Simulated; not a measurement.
**Collinear magnetic orders of Rb2FeF4**

Wanted: the moments of Rb2FeF4 and the energy of each order that was tried.

Method: LDA with U = 2.7 eV on Fe d; plane-wave spin-polarised DFT, collinear, default PAW files, self-consistent single point.

This is a report of a sequence of runs, with most program output left out.

In doubt: couplings from runs with rigid moments are approximate, which bears on exchange couplings and what follows from them.

## 1. Set-up

Symmetry: I4/mmm, No. 139, tetragonal system. The conventional cell has a = 4.229 Å, b = 4.229 Å, c = 13.461 Å, α = 90.00°, β = 90.00°, γ = 90.00°. Nearest to Rb lie 9 F at 2.80 to 2.99 Å. Fe has 6 F at 2.00 to 2.11 Å nearest. Nearest to F lie 1 Fe at 2.00 Å and 5 Rb at 2.80 to 2.99 Å. Nearest to F lie 2 Fe at 2.11 Å and 4 Rb at 2.87 Å. Farther neighbours and most contacts between anions are not listed.

## 2. Order 1, typed as ferro +

A self-consistent run from these starting moments shows which magnetic state they lead to.

All moments start parallel, the simplest order.

The input, input.yaml:

```yaml
crystal:
  lattice:
    - [-2.1143402, 2.1143402, 6.7304893]
    - [2.1143402, -2.1143402, 6.7304893]
    - [2.1143402, 2.1143402, -6.7304893]
  atoms:
    - { symbol: Rb, position: [0.35637456, 0.35637456, 0.0] }
    - { symbol: Rb, position: [0.64362544, 0.64362544, 0.0] }
    - { symbol: Fe, position: [0.0, 0.0, 0.0], spin: 4.0 }
    - { symbol: F, position: [0.14871872, 0.14871872, 0.0] }
    - { symbol: F, position: [0.85128128, 0.85128128, 0.0] }
    - { symbol: F, position: [0.5, 0.0, 0.5] }
    - { symbol: F, position: [0.0, 0.5, 0.5] }
magnetization:
  spin_polarized: true
kpoints:
  mp_grid: { grid: [8, 8, 8] }
hamiltonian:
  xc: lda
  hubbard:
    sites: [{ species: Fe, l: d, u_eff: 2.7 }]
    projectors: ortho-atomic
scf:
  occupations: { method: fermi_dirac, width: 0.1 }
checkpoint:
  write: ground.run
  compress: false
  write_wavefunctions: false
  write_every: 100000
```

Started as:

```sh
dft run input.yaml --threads 4 --pin off --max-ram 8192MiB --backend cpu --events-out ev --progress --plain --runs-dir out
```

Run time: 51 s. Hardware: 4 threads of INTEL XEON PLATINUM 8581C at 2.10GHz (Emerald Rapids), shared host; peak memory 3.3 GiB.

Site moment by atom:

| atom | site moment (μB) |
| --- | --- |
| Rb1 | 0.00 |
| Rb2 | 0.00 |
| Fe3 | 3.37 |
| F4 | 0.05 |
| F5 | 0.05 |
| F6 | 0.06 |
| F7 | 0.06 |

The run ends ferromagnetic, with moments up to 3.37 μB.

## 3. Start 2: antiferro q=(0,0,1/2) +−

Wavevectors q are in fractions of the reciprocal vectors of the first cell as typed.

Now an order with opposed moments, at the same cutoff and smearing.

To compare like with like, the orbital state of the lowest run so far is carried over.

This order needs a doubled cell of 14 atoms.

The input, input.yaml:

```yaml
crystal:
  lattice:
    - [-2.1143402, 2.1143402, 6.7304893]
    - [2.1143402, -2.1143402, 6.7304893]
    - [4.2286804, 4.2286804, -13.4609786]
  atoms:
    - { symbol: Rb, position: [0.35637456, 0.35637456, 0.0] }
    - { symbol: Rb, position: [0.35637456, 0.35637456, 0.5] }
    - { symbol: Rb, position: [0.64362544, 0.64362544, 0.0] }
    - { symbol: Rb, position: [0.64362544, 0.64362544, 0.5] }
    - { symbol: Fe, position: [0.0, 0.0, 0.0], spin: 4.0 }
    - { symbol: Fe, position: [0.0, 0.0, 0.5], spin: -4.0 }
    - { symbol: F, position: [0.14871872, 0.14871872, 0.0] }
    - { symbol: F, position: [0.14871872, 0.14871872, 0.5] }
    - { symbol: F, position: [0.85128128, 0.85128128, 0.0] }
    - { symbol: F, position: [0.85128128, 0.85128128, 0.5] }
    - { symbol: F, position: [0.5, 0.0, 0.25] }
    - { symbol: F, position: [0.5, 0.0, 0.75] }
    - { symbol: F, position: [0.0, 0.5, 0.25] }
    - { symbol: F, position: [0.0, 0.5, 0.75] }
magnetization:
  spin_polarized: true
kpoints:
  mp_grid: { grid: [8, 8, 4] }
hamiltonian:
  xc: lda
  hubbard:
    occupation_matrices:
      a2_more:
        matrix:
          - [0.9951, 0.0, 0.0, 0.0, 0.0]
          - [0.0, 0.998, 0.0, 0.0, 0.0]
          - [0.0, 0.0, 0.998, 0.0, 0.0]
          - [0.0, 0.0, 0.0, 0.9968, 0.0]
          - [0.0, 0.0, 0.0, 0.0, 0.998]
      a2_less:
        matrix:
          - [0.1365, 0.0, 0.0, 0.0, 0.0]
          - [0.0, 0.0464, 0.0, 0.0, 0.0]
          - [0.0, 0.0, 0.0464, 0.0, 0.0]
          - [0.0, 0.0, 0.0, 0.0887, 0.0]
          - [0.0, 0.0, 0.0, 0.0, 0.9916]
    sites:
      - { site: 4, l: d, u_eff: 2.7, starting_ns: [{ spin: up, occupation_matrix: a2_more }, { spin: down, occupation_matrix: a2_less }] }
      - { site: 5, l: d, u_eff: 2.7, starting_ns: [{ spin: up, occupation_matrix: a2_less }, { spin: down, occupation_matrix: a2_more }] }
    projectors: ortho-atomic
scf:
  occupations: { method: fermi_dirac, width: 0.1 }
  lower_state_search: "off"
checkpoint:
  write: ground.run
  compress: false
  write_wavefunctions: false
  write_every: 100000
```

Wall time 19 s (4 threads); peak memory 1.9 GiB; 74 s of CPU time.

Site moment by atom:

| atom | site moment (μB) |
| --- | --- |
| Rb1 | 0.00 |
| Rb2 | 0.00 |
| Rb3 | 0.00 |
| Rb4 | 0.00 |
| Fe5 | 3.35 |
| Fe6 | -3.35 |
| F7 | 0.05 |
| F8 | -0.05 |
| F9 | 0.05 |
| F10 | -0.05 |
| F11 | 0.00 |
| F12 | 0.00 |
| F13 | 0.00 |
| F14 | 0.00 |

The run ends antiferromagnetic, with moments up to 3.35 μB, 6.54 meV an atom below the first run in free energy.

## 4. Order 3, typed as antiferro q=(0,1/2,0) +−

The density is converged from the given moments; the state reached depends on that start.

To compare like with like, the orbital state of the lowest run so far is carried over.

This order needs a doubled cell of 14 atoms.

This run holds the same structure in another cell (b 7.365 → 14.730 Å, c 14.730 → 7.365 Å).

The input, input.yaml:

```yaml
crystal:
  lattice:
    - [-2.1143402, 2.1143402, 6.7304893]
    - [4.2286804, -4.2286804, 13.4609786]
    - [2.1143402, 2.1143402, -6.7304893]
  atoms:
    - { symbol: Rb, position: [0.35637456, 0.17818728, 0.0] }
    - { symbol: Rb, position: [0.35637456, 0.67818728, 0.0] }
    - { symbol: Rb, position: [0.64362544, 0.32181272, 0.0] }
    - { symbol: Rb, position: [0.64362544, 0.82181272, 0.0] }
    - { symbol: Fe, position: [0.0, 0.0, 0.0], spin: 4.0 }
    - { symbol: Fe, position: [0.0, 0.5, 0.0], spin: -4.0 }
    - { symbol: F, position: [0.14871872, 0.07435936, 0.0] }
    - { symbol: F, position: [0.14871872, 0.57435936, 0.0] }
    - { symbol: F, position: [0.85128128, 0.42564064, 0.0] }
    - { symbol: F, position: [0.85128128, 0.92564064, 0.0] }
    - { symbol: F, position: [0.5, 0.0, 0.5] }
    - { symbol: F, position: [0.5, 0.5, 0.5] }
    - { symbol: F, position: [0.0, 0.25, 0.5] }
    - { symbol: F, position: [0.0, 0.75, 0.5] }
magnetization:
  spin_polarized: true
kpoints:
  mp_grid: { grid: [8, 4, 8] }
hamiltonian:
  xc: lda
  hubbard:
    occupation_matrices:
      a2_more:
        matrix:
          - [0.9935, 0.0, 0.0, 0.0, 0.0]
          - [0.0, 0.998, 0.0, 0.0, 0.0]
          - [0.0, 0.0, 0.998, 0.0, 0.0]
          - [0.0, 0.0, 0.0, 0.9936, 0.0]
          - [0.0, 0.0, 0.0, 0.0, 0.998]
      a2_less:
        matrix:
          - [0.1425, 0.0, 0.0, 0.0, 0.0]
          - [0.0, 0.0464, 0.0, 0.0, 0.0]
          - [0.0, 0.0, 0.0464, 0.0, 0.0]
          - [0.0, 0.0, 0.0, 0.1006, 0.0]
          - [0.0, 0.0, 0.0, 0.0, 0.9914]
    sites:
      - { site: 4, l: d, u_eff: 2.7, starting_ns: [{ spin: up, occupation_matrix: a2_more }, { spin: down, occupation_matrix: a2_less }] }
      - { site: 5, l: d, u_eff: 2.7, starting_ns: [{ spin: up, occupation_matrix: a2_less }, { spin: down, occupation_matrix: a2_more }] }
    projectors: ortho-atomic
scf:
  occupations: { method: fermi_dirac, width: 0.1 }
  lower_state_search: "off"
checkpoint:
  write: ground.run
  compress: false
  write_wavefunctions: false
  write_every: 100000
```

The job ended after 27 s (4 threads; peak memory 2.3 GiB).

Site moment by atom:

| atom | site moment (μB) |
| --- | --- |
| Rb1 | 0.00 |
| Rb2 | 0.00 |
| Rb3 | 0.00 |
| Rb4 | 0.00 |
| Fe5 | 3.36 |
| Fe6 | -3.36 |
| F7 | 0.05 |
| F8 | -0.05 |
| F9 | -0.05 |
| F10 | 0.05 |
| F11 | 0.06 |
| F12 | -0.06 |
| F13 | 0.00 |
| F14 | 0.00 |

The run ends antiferromagnetic, with moments up to 3.36 μB, 3.35 meV an atom below the first run in free energy.

## 5. Run 4 (ferro +)

An open shell under U can end in several orbital states, so this order is run again from the occupation matrices of the lowest run so far.

The input, input.yaml:

```yaml
crystal:
  lattice:
    - [-2.1143402, 2.1143402, 6.7304893]
    - [2.1143402, -2.1143402, 6.7304893]
    - [2.1143402, 2.1143402, -6.7304893]
  atoms:
    - { symbol: Rb, position: [0.35637456, 0.35637456, 0.0] }
    - { symbol: Rb, position: [0.64362544, 0.64362544, 0.0] }
    - { symbol: Fe, position: [0.0, 0.0, 0.0], spin: 4.0 }
    - { symbol: F, position: [0.14871872, 0.14871872, 0.0] }
    - { symbol: F, position: [0.85128128, 0.85128128, 0.0] }
    - { symbol: F, position: [0.5, 0.0, 0.5] }
    - { symbol: F, position: [0.0, 0.5, 0.5] }
magnetization:
  spin_polarized: true
kpoints:
  mp_grid: { grid: [8, 8, 8] }
hamiltonian:
  xc: lda
  hubbard:
    occupation_matrices:
      a2_more:
        matrix:
          - [0.9935, 0.0, 0.0, 0.0, 0.0]
          - [0.0, 0.998, 0.0, 0.0, 0.0]
          - [0.0, 0.0, 0.998, 0.0, 0.0]
          - [0.0, 0.0, 0.0, 0.9936, 0.0]
          - [0.0, 0.0, 0.0, 0.0, 0.998]
      a2_less:
        matrix:
          - [0.1425, 0.0, 0.0, 0.0, 0.0]
          - [0.0, 0.0464, 0.0, 0.0, 0.0]
          - [0.0, 0.0, 0.0464, 0.0, 0.0]
          - [0.0, 0.0, 0.0, 0.1006, 0.0]
          - [0.0, 0.0, 0.0, 0.0, 0.9914]
    sites:
      - { site: 2, l: d, u_eff: 2.7, starting_ns: [{ spin: up, occupation_matrix: a2_more }, { spin: down, occupation_matrix: a2_less }] }
    projectors: ortho-atomic
scf:
  occupations: { method: fermi_dirac, width: 0.1 }
  lower_state_search: "off"
checkpoint:
  write: ground.run
  compress: false
  write_wavefunctions: false
  write_every: 100000
```

Run time: 8.8 s. Hardware: 4 threads; peak memory 0.81 GiB.

The run ends ferromagnetic, with moments up to 3.37 μB.

It ends on the same state as the earlier run of this order.

## 6. Ranking

Lowest of the starts tried; no proof of the ground state. Ranking, by row:

| typed order | final state | order kept | energy over the lowest (meV an atom) | energy (meV a magnetic atom) | largest moment (μB) | net moment (μB a cell) | atoms |
| --- | --- | --- | --- | --- | --- | --- | --- |
| antiferro q=(0,0,1/2) +- | antiferromagnetic | yes | 0 | 0 | 3.347 | 0 | 14 |
| antiferro q=(0,1/2,0) +- | antiferromagnetic | yes | 3.193 | 22.35 | 3.359 | 0 | 14 |
| ferro + | ferromagnetic | yes | 6.544 | 45.81 | 3.371 | 4 | 7 |

## 7. Check by the couplings

Couplings from a run on the lowest state (rigid moments), the nearest shells, then any above a tenth of the largest J:

| pair | distance (Å) | mean J (meV) | range within the shell (meV) |
| --- | --- | --- | --- |
| Fe–Fe | 4.23 | -6.03 | 0 |
| Fe–Fe | 5.98 | -0.0521 | 0 |
| Fe–Fe | 7.36 | -8.9e-4 | 0 |
| Fe–Fe | 8.46 | 0.0522 | 0 |
| Fe–Fe | 9.46 | 5.2e-4 | 0 |
| Fe–Fe | 9.49 | -7.0e-5 | 0 |

With E = −Σ J e·e over ordered pairs, summed pair by pair out to 11.21 Å, the orders cost (meV a magnetic atom):

| typed order | self-consistent | from the couplings |
| --- | --- | --- |
| antiferro q=(0,0,1/2) +- | 0.0 | 0.0 |
| antiferro q=(0,1/2,0) +- | 22.4 | 23.7 |
| ferro + | 45.8 | 48.2 |

## 8. Summary of results

| Property | Result |
| --- | --- |
| lowest state found | antiferromagnetic (typed antiferro q=(0,0,1/2) +−) |
| largest site moment in that state | 3.35 μB |
| net moment a cell in that state | 0 μB |
| next state | antiferromagnetic, 22.4 meV a magnetic atom higher |

Of the runs that finished, the antiferromagnetic state from the start «antiferro q=(0,0,1/2) +−» lies lowest, with moments up to 3.35 μB, 22 meV a magnetic atom below the next, another antiferromagnetic state. The moments on Fe change by no more than 1 % between the orders, so they keep their size. The couplings rank the orders as the self-consistent runs do; the largest miss is 2.43 meV, on an order at 45.8 meV.

**Limits.** Only 3 distinct collinear end states were compared; further patterns, canted and longer-period orders are not in the ranking. The cell is a computed entry of a database, at its computed volume; whether it is the phase that this substance takes at low temperature was not checked, so the results belong to this structure alone. The program's own search for lower states was off in the run that this rests on.

[Logs and program files are shortened in this print: banners, set-up blocks, solver, clock and traceback lines can be left out without a mark of their own.]

[Logs are printed without paths, hosts, clocks, repeated set-up lines and the standing remarks that a program may print on its own settings, such as how far it seeks lower states.]

[Hosts, paths, dates, database ids (printed as entryN), source tags and the programs' standing remarks are cut or masked in the printed files.]

[Where a cell is said to come from a database of computed structures, the database is the Materials Project.]
